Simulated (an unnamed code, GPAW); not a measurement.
# GeS2 (model structure) sheet: optical absorption

A sheet has no bulk dielectric constant, so the results for GeS2 (model structure) are given per area. The structure is a model built here, which may or may not match a known phase. The cell is first relaxed with the unnamed code.

Program: GPAW 26.7.0. Level of theory: DFT, PBE, plane-wave PAW (GPAW data sets), scalar-relativistic, RPA, optical limit. Results are calculated unless marked as measured.

**1. Starting point**

The cell holds 3 atoms: 1 Ge and 2 S. Cell: a = 3.496 Å, b = 3.496 Å, c = 29.358 Å, α = 90.0°, β = 90.0°, γ = 120.0°. All Sn replaced by Ge in a single layer of SnS2. Vacuum lies along c. The height across the vacuum is the one that the program set for its solve, not the one typed.

**2. Relaxation**

Spectra hang on bond lengths, so the cell is first brought to its minimum.

This step: DFT, PBE, plane-wave PAW, default files, scalar-relativistic, relaxation (unnamed code).

Contents of input.yaml:

```yaml
crystal:
  lattice:
    - [3.495740919, 0.0, 0.0]
    - [-1.7478704595, 3.0274004409, 0.0]
    - [0.0, 0.0, 18.92206428]
  atoms:
    - { symbol: Ge, position: [0.0, 0.0, 0.5] }
    - { symbol: S, position: [0.6666666667, 0.3333333333, 0.57342993] }
    - { symbol: S, position: [0.3333333333, 0.6666666667, 0.42657007] }
  periodic: [true, true, false]
kpoints:
  mp_grid: { grid: [7, 7, 1] }
scf:
  occupations: { method: fermi_dirac, width: 0.05 }
hamiltonian:
  xc: pbe
output:
  forces: true
  stress: true
relax:
  f_tol: 0.02
  max_steps: 50
  cell: {}
```

The run is started by

```bash
dft run input.yaml --threads 1 --pin off --max-ram 4096MiB --backend cpu --events-out ev --progress --plain --runs-dir out
```

Numbers of over 12 decimals in the logs are rounded to 6 here.

Output:

```text
Warning: crystal.periodic: the lattice vector that does not repeat stood 0.000° off the slab's normal, 18.922 Å along it as the deck builds it. The run solves the slab on a vector along the normal, 29.358 Å long, with every atom where it was (on the deck's vector they left 16.14 Å outside them, and the widest stretch free of ions among them is 1.39 Å). A fractional position that the run reports is one of the run's ce [...]
crystal.periodic: the lattice vector that does not repeat stood 0.000° off the slab's normal, 18.922 Å along it as the deck builds it. The run solves the slab on a vector along the normal, 29.358 Å long, with every atom where it was (on the deck's vector they left 16.14 Å outside them, and the widest stretch free of ions among them is 1.39 Å). A fractional position that the run reports is one of the run's cell, which [...]
Engine: dft, aarch64-unknown-linux-gnu
Pseudopotentials: kind: paw
Pseudopotential: Ge, paw, valence charge 14, recommended cutoff 420 eV (normal), Ge.paw
Pseudopotential: S, paw, valence charge 6, recommended cutoff 420 eV (normal), S.paw
Functional definition: PBE
  parameter kappa = 0.804
  parameter beta = 0.066725
  exchange = pbe_x(kappa = kappa, mu = beta*pi^2/3)
  correlation = pbe_c(beta = beta)
Crystal: 3 atoms, lattice volume = 310.694 Å³
Basis set: ecut = 420 eV, 6045 PW (Γ), exchange–correlation on 48×48×400 points (8 copies of the dense FFT grid, shifted against one another)
Bands: 17, of which v1, the nominal top of the filled ones, is band 13 counted from 1 (12 counted from 0)
Symmetry: 12 space group operations
Space group: P-3m1 (ITA 164), of the structure as read, at distance tolerance 6.8e-5 Å
k-points: 8 of 49
Non-local potential: Ge, projectors of the file, l = 0: 2, l = 1: 2, l = 2: 3, l = 3: 1
Non-local potential: S, projectors of the file, l = 0: 2, l = 1: 2, l = 2: 2
PAW form: soft (Blöchl's): semilocal exchange-correlation on the pseudo side does not see the compensation charge
PAW one-centre angular grid: Ge, 590 points (default); XC on 64 Gauss nodes
PAW one-centre angular grid: S, 110 points (default); XC on 64 Gauss nodes
Initial density: superposition of atomic densities (neutral atoms: chi_scale 0, normalization atom), corrected by the library's trained network
Initial wavefunctions: pseudopotential atomic-orbital guess
Functional: x = pbe(κ = 0.804, μ = 0.219515), c = pbe(β = 0.066725)
SCF iter   1: F=—  HF=-6099.689955 eV  |F-HF|=—  |Δ(HF+E_count)|=         —  Δρ=1.02e-3  dr2=1.03e-2  ethr=1.77e-3  ⟨swp⟩=12.2  Hψ=1145  notcnv=0
preconditioner: auto → none  [insulator: Δε(μ)=0.891 eV  Ē_g=10.021 eV  σ=0.050 eV  W_gap=1.00  n_scr=16 (ndim 8)  ℏωp=8.4 eV  f_vac=0.774  D(μ)=0.00/eV (n_scr^D=0)  ε∞_Penn≈1.7]
SCF iter   2: F=—  HF=-6099.690950 eV  |F-HF|=—  |Δ(HF+E_count)|=   9.95e-4  Δρ=8.33e-4  dr2=6.87e-3  ethr=3.94e-5  ⟨swp⟩=3.8  Hψ=394  notcnv=0
SCF iter   3: F=—  HF=-6099.689559 eV  |F-HF|=—  |Δ(HF+E_count)|=   1.39e-3  Δρ=3.29e-4  dr2=2.40e-4  ethr=2.64e-5  ⟨swp⟩=2.0  Hψ=185  notcnv=0
SCF iter   4: F=—  HF=-6099.690502 eV  |F-HF|=—  |Δ(HF+E_count)|=   9.43e-4  Δρ=1.30e-4  dr2=4.46e-5  ethr=9.24e-7  ⟨swp⟩=2.9  Hψ=304  notcnv=0
SCF iter   5: F=—  HF=-6099.690511 eV  |F-HF|=—  |Δ(HF+E_count)|=   8.75e-6  Δρ=5.38e-5  dr2=8.66e-6  ethr=1.71e-7  ⟨swp⟩=2.5  Hψ=249  notcnv=0
SCF iter   6: F=—  HF=-6099.690524 eV  |F-HF|=—  |Δ(HF+E_count)|=   1.29e-5  Δρ=1.75e-5  dr2=2.10e-6  ethr=3.33e-8  ⟨swp⟩=3.0  Hψ=294  notcnv=0
SCF iter   7: F=-6099.690523 eV  HF=-6099.690523 eV  |F-HF|=7.89e-8  |Δ(HF+E_count)|=   6.66e-7  Δρ=3.42e-6  dr2=8.97e-8  ethr=3.85e-10  ⟨swp⟩=5.2  Hψ=749  notcnv=0
SCF 1 converged in 7 iterations: F = -6099.690523 eV  dr2 = 8.97e-8
  greatest PAW one-centre occupation: 0.999 electrons in one spin orbital (limit 2), on the Ge atom at site 0 (counted from 0), in its partial waves of l = 2
relax step   1: F+E_penalty+E_count = -6099.69052278 eV  Δ(F+E_penalty+E_count) = +0.000e0 eV  max|allowed force component| = 7.231e-2 eV/Å  Δτ_max = 0.0000 Å  P = -1.552 N/m  Ω = 310.694 Å³  fix = [c, alpha, beta]  reactions: c -0.000 N/m  (7 SCF iters, dr2 threshold 1.00e-7 eV, accepted)
Crystal: 3 atoms, lattice volume = 302.887 Å³
Basis set: ecut = 420 eV, 5859 PW (Γ), exchange–correlation on 48×48×400 points (8 copies of the dense FFT grid, shifted against one another)
Initial density: handed on by an earlier stage of this run
Initial wavefunctions: those handed on with the density
iter 1 solved again at ethr=8.46e-6 eV; its pass at ethr=3.10e-3 eV (dr2=2.20e-3 eV) is discarded
SCF iter   1: F=—  HF=-6099.703223 eV  |F-HF|=—  |Δ(HF+E_count)|=         —  Δρ=8.61e-4  dr2=2.49e-3  ethr=8.46e-6  ⟨swp⟩=2.9  Hψ=1213  notcnv=0
preconditioner: auto → none  [insulator: Δε(μ)=0.832 eV  Ē_g=10.108 eV  σ=0.050 eV  W_gap=1.00  n_scr=16 (ndim 8)  ℏωp=8.5 eV  f_vac=0.771  D(μ)=0.00/eV (n_scr^D=0)  ε∞_Penn≈1.7]
SCF iter   2: F=—  HF=-6099.702395 eV  |F-HF|=—  |Δ(HF+E_count)|=   8.28e-4  Δρ=3.50e-4  dr2=3.67e-4  ethr=8.46e-6  ⟨swp⟩=2.1  Hψ=188  notcnv=0
SCF iter   3: F=—  HF=-6099.702380 eV  |F-HF|=—  |Δ(HF+E_count)|=   1.46e-5  Δρ=1.48e-4  dr2=2.66e-4  ethr=1.41e-6  ⟨swp⟩=3.0  Hψ=232  notcnv=0
SCF iter   4: F=—  HF=-6099.702278 eV  |F-HF|=—  |Δ(HF+E_count)|=   1.03e-4  Δρ=5.19e-5  dr2=5.66e-6  ethr=1.02e-6  ⟨swp⟩=2.1  Hψ=186  notcnv=0
SCF iter   5: F=—  HF=-6099.702279 eV  |F-HF|=—  |Δ(HF+E_count)|=   1.54e-6  Δρ=1.82e-5  dr2=5.45e-7  ethr=2.18e-8  ⟨swp⟩=2.8  Hψ=280  notcnv=0
SCF iter   6: F=-6099.702279 eV  HF=-6099.702279 eV  |F-HF|=4.26e-8  |Δ(HF+E_count)|=   2.14e-7  Δρ=2.91e-6  dr2=1.98e-8  ethr=1.15e-9  ⟨swp⟩=6.0  Hψ=599  notcnv=0
SCF 2 converged in 6 iterations: F = -6099.702279 eV  dr2 = 1.98e-8
relax step   2: F+E_penalty+E_count = -6099.70227934 eV  Δ(F+E_penalty+E_count) = -1.176e-2 eV  max|allowed force component| = 1.791e-1 eV/Å  Δτ_max = 0.0192 Å  P = -0.389 N/m  Ω = 302.887 Å³  energy of the carried Pulay correction = +1.780e-4 eV  fix = [c, alpha, beta]  reactions: c -0.000 N/m  (6 SCF iters, dr2 threshold 3.00e-7 eV, accepted)
Crystal: 3 atoms, lattice volume = 299.756 Å³
Basis set: ecut = 420 eV, 5823 PW (Γ), exchange–correlation on 48×48×400 points (8 copies of the dense FFT grid, shifted against one another)
iter 1 solved again at ethr=1.62e-5 eV; its pass at ethr=3.10e-3 eV (dr2=4.21e-3 eV) is discarded
SCF iter   1: F=—  HF=-6099.694121 eV  |F-HF|=—  |Δ(HF+E_count)|=         —  Δρ=1.22e-3  dr2=4.35e-3  ethr=1.62e-5  ⟨swp⟩=2.2  Hψ=1117  notcnv=0
preconditioner: auto → none  [insulator: Δε(μ)=0.938 eV  Ē_g=10.321 eV  σ=0.050 eV  W_gap=1.00  n_scr=16 (ndim 8)  ℏωp=8.6 eV  f_vac=0.774  D(μ)=0.00/eV (n_scr^D=0)  ε∞_Penn≈1.7]
SCF iter   2: F=—  HF=-6099.693114 eV  |F-HF|=—  |Δ(HF+E_count)|=   1.01e-3  Δρ=5.19e-4  dr2=8.70e-4  ethr=1.62e-5  ⟨swp⟩=2.0  Hψ=183  notcnv=0
SCF iter   3: F=—  HF=-6099.693087 eV  |F-HF|=—  |Δ(HF+E_count)|=   2.68e-5  Δρ=2.69e-4  dr2=4.01e-4  ethr=3.35e-6  ⟨swp⟩=2.0  Hψ=199  notcnv=0
SCF iter   4: F=—  HF=-6099.693019 eV  |F-HF|=—  |Δ(HF+E_count)|=   6.78e-5  Δρ=7.79e-5  dr2=1.25e-5  ethr=1.54e-6  ⟨swp⟩=2.4  Hψ=182  notcnv=0
SCF iter   5: F=—  HF=-6099.692956 eV  |F-HF|=—  |Δ(HF+E_count)|=   6.29e-5  Δρ=2.95e-5  dr2=2.36e-6  ethr=4.81e-8  ⟨swp⟩=3.0  Hψ=271  notcnv=0
SCF iter   6: F=-6099.692956 eV  HF=-6099.692956 eV  |F-HF|=1.22e-8  |Δ(HF+E_count)|=   3.87e-7  Δρ=6.86e-6  dr2=8.21e-8  ethr=1.15e-9  ⟨swp⟩=5.2  Hψ=769  notcnv=0
SCF 3 converged in 6 iterations: F = -6099.692956 eV  dr2 = 8.21e-8
relax step   3: F+E_penalty+E_count = -6099.69295567 eV  Δ(F+E_penalty+E_count) = +9.324e-3 eV  max|allowed force component| = 3.843e-1 eV/Å  Δτ_max = 0.0392 Å  P = +0.955 N/m  Ω = 299.756 Å³  energy of the carried Pulay correction = +2.507e-4 eV  fix = [c, alpha, beta]  (6 SCF iters, dr2 threshold 3.00e-7 eV, rejected (line search))
[...]
relax step   4: F+E_penalty+E_count = -6099.70502119 eV  Δ(F+E_penalty+E_count) = -2.742e-3 eV  max|allowed force component| = 5.840e-3 eV/Å  Δτ_max = 0.0128 Å  P = -0.028 N/m  Ω = 302.102 Å³  energy of the carried Pulay correction = +1.962e-4 eV  fix = [c, alpha, beta]  reactions: c -0.000 N/m  (8 SCF iters, accepted)
Initial wavefunctions: pseudopotential atomic-orbital guess (no wavefunctions were taken with the density)
iter 1 solved again at ethr=1.20e-6 eV; its pass at ethr=3.10e-3 eV (dr2=3.11e-4 eV) is discarded
SCF iter   1: F=—  HF=-6099.704915 eV  |F-HF|=—  |Δ(HF+E_count)|=         —  Δρ=6.73e-6  dr2=4.52e-8  ethr=1.20e-6  ⟨swp⟩=4.8  Hψ=1651  notcnv=0
eigensolver tolerance schedule: the retry pair's looser diagonalisation over-reported the residual by 6872.07 of it (diagonalisation noise at an unbounded share of the residual, at the tolerance the schedule requests for it); recorded, not acted on — ethr = c·dr2/N_el stays at c = 1.0e-1
preconditioner: auto → none  [insulator: Δε(μ)=0.860 eV  Ē_g=10.167 eV  σ=0.050 eV  W_gap=1.00  n_scr=16 (ndim 8)  ℏωp=8.5 eV  f_vac=0.773  D(μ)=0.00/eV (n_scr^D=0)  ε∞_Penn≈1.7]
SCF iter   2: F=—  HF=-6099.704839 eV  |F-HF|=—  |Δ(HF+E_count)|=   7.59e-5  Δρ=3.29e-6  dr2=1.26e-8  ethr=1.74e-10  ⟨swp⟩=5.1  Hψ=492  notcnv=0
SCF iter   3: F=—  HF=-6099.704839 eV  |F-HF|=—  |Δ(HF+E_count)|=   4.65e-8  Δρ=3.36e-6  dr2=1.05e-7  ethr=4.84e-11  ⟨swp⟩=3.1  Hψ=279  notcnv=0
SCF iter   4: F=—  HF=-6099.704839 eV  |F-HF|=—  |Δ(HF+E_count)|=   3.27e-8  Δρ=1.07e-6  dr2=1.40e-9  ethr=4.84e-11  ⟨swp⟩=3.0  Hψ=286  notcnv=0
SCF iter   5: F=—  HF=-6099.704839 eV  |F-HF|=—  |Δ(HF+E_count)|=   1.08e-9  Δρ=2.78e-7  dr2=3.45e-10  ethr=5.37e-12  ⟨swp⟩=2.9  Hψ=287  notcnv=0
SCF iter   6: F=—  HF=-6099.704839 eV  |F-HF|=—  |Δ(HF+E_count)|=  2.30e-10  Δρ=7.50e-8  dr2=1.13e-11  ethr=1.00e-12  ⟨swp⟩=7.8  Hψ=1007  notcnv=0
SCF iter   7: F=-6099.704839 eV  HF=-6099.704839 eV  |F-HF|=1.27e-11  |Δ(HF+E_count)|=  2.36e-11  Δρ=1.69e-8  dr2=6.14e-13  ethr=1.00e-12  ⟨swp⟩=7.0  Hψ=680  notcnv=0
SCF 5 converged in 7 iterations: F = -6099.704839 eV  dr2 = 6.14e-13
relax step   5: F+E_penalty+E_count = -6099.70483917 eV  Δ(F+E_penalty+E_count) = +1.820e-4 eV  max|allowed force component| = 5.801e-3 eV/Å  Δτ_max = 0.0000 Å  P = -0.028 N/m  Ω = 302.102 Å³  fix = [c, alpha, beta]  reactions: c -0.000 N/m  stress off target by 2.82e-2 N/m on what of the cell is left free  SCF on the basis re-selected at this cell (its energy is not comparable with the rows above)  (7 SCF iters)
basis re-selected at this cell: Δ(F+E_penalty+E_count) = +1.820e-4 eV, ΔP = +0.000 N/m vs the last step (what re-selecting the basis moved, of the pressure what is left beyond the Pulay correction that the steps carried, after the strain that the cell walked since its last selection, with what the two solves' SCF thresholds leave and, on support functions, any second-order correction that the steps lacked; it is no m [...]
SCF converged after 7 iterations
Free energy (F): -6099.704839 eV
Harris-Foulkes:  -6099.704839 eV  (|F-HF|=1.27e-11)
Internal energy: -6099.704795 eV  (E = F + TS)
E sigma→0 (E₀):  -6099.704817 eV
Entropy (-TS):   -0.000044 eV (-0.015 meV/atom)
Fermi energy:    -6.034277 eV
--- Per-component energies (eV) ---
  E_band       = -497.043721
  E_kinetic    = 323.762430
  E_local      = -38898.433372  (includes V_loc(G=0)·N_el)
  E_nonlocal   = 478.322429
  E_hartree    = 19082.345064
  E_xc         = -268.470748
  E_vxc        = -237.901841  (∫ρ·V_xc dr)
  E_paw        = -3223.308949  (= ΣΔE_a)
  E_vpaw       = -327.483797  (= ΣTr[D̂ρ^β])
  E_aug_tail   = 0.000327  (compensation charges beyond the density's cutoff)
  E_ewald      = 16406.078025
  E_smearing   = -0.000044  (= −TS)
  E_closure    = 0.000000  (closes the sum)
  Σ components = -6099.704839   (vs F -6099.704839, Δ=0.00e0)
--- Forces (eV/Å), atoms counted from 1 ---
  atom   1  Ge    -0.00000000     0.00000000     0.00000000
  atom   2  S     -0.00000000     0.00000000    -0.00580063
  atom   3  S      0.00000000    -0.00000000     0.00580063
  max |Σ_I F_I| component: 8.67e-19 eV/Å
--- 2D stress c σ (N/m, compression-positive) ---
       -0.028193      -0.000000       0.000000
       -0.000000      -0.028193      -0.000000
        0.000000      -0.000000      -0.000000
  P = ½ c Tr σ = -0.0282 N/m
--- Relaxed structure (4 steps of the walk, 3 accepted, 1 SCFs on fresh bases) ---
  F+E_penalty+E_count = -6099.70483917 eV   max|allowed force component| = 5.801e-3 eV/Å   (the final SCF, on the basis selected at the relaxed cell)
  cell:  # Å, volume = 302.1016 Å³
    - [3.447066, 0.0, 0]
    - [-1.723533, 2.985247, 0]
    - [0, 0, 29.357783]
  atoms:
    - { symbol: Ge, position: [0, 0.0, 0.322267] }
    - { symbol: S, position: [0.666667, 0.333333, 0.369814] }
    - { symbol: S, position: [0.333333, 0.666667, 0.274719] }
```

Elapsed: 11 s, on 1 thread of Arm Neoverse V2, shared host; peak memory 0.44 GiB.

With the open boundary the program solves in a cell lengthened to 29.4 Å along the normal; volumes below are of that cell.

The steps of the relaxation:

```csv
step,energy less that of the first step (eV),largest force component (eV/Å),volume (Å³)
1,0.0000,0.0723,310.69
2,-0.0118,0.1791,302.89
3,-0.0024,0.3843,299.76
4,-0.0145,0.0058,302.10
5*,-0.0143,0.0058,302.10
```

Relaxation steps marked * repeat the geometry before them on a plane-wave basis chosen anew for their cell, so energy and pressure can jump there. Relaxation step 3 was tried and not accepted.

The run keeps the 12 symmetry operations that it works with, so distortions that break them were not tested.

```csv
cell as run,before,after,change
a (Å),3.496,3.447,-1.4 %
b (Å),3.496,3.447,-1.4 %
```

The relaxed structure:

```
Ge S
1.0
     3.44707    0.00000    0.00000
    -1.72353    2.98525    0.00000
     0.00000    0.00000   29.35778
Ge S
1 2
Direct
  0.00000 0.00000 0.32227
  0.66667 0.33333 0.36981
  0.33333 0.66667 0.27472
```

The relaxation ends with a largest force component of 0.0058 eV/Å.

[end of part 1 of 2]

[Machine, clock and banner lines and Python warnings are left out of the logs.]

[Logs are printed without paths, hosts, clocks, repeated set-up lines and the standing remarks that a program may print on its own settings, such as how far it seeks lower states.]

[Hosts, paths, dates, database ids (printed as entryN), source tags and the programs' standing remarks are cut or masked in the printed files.]
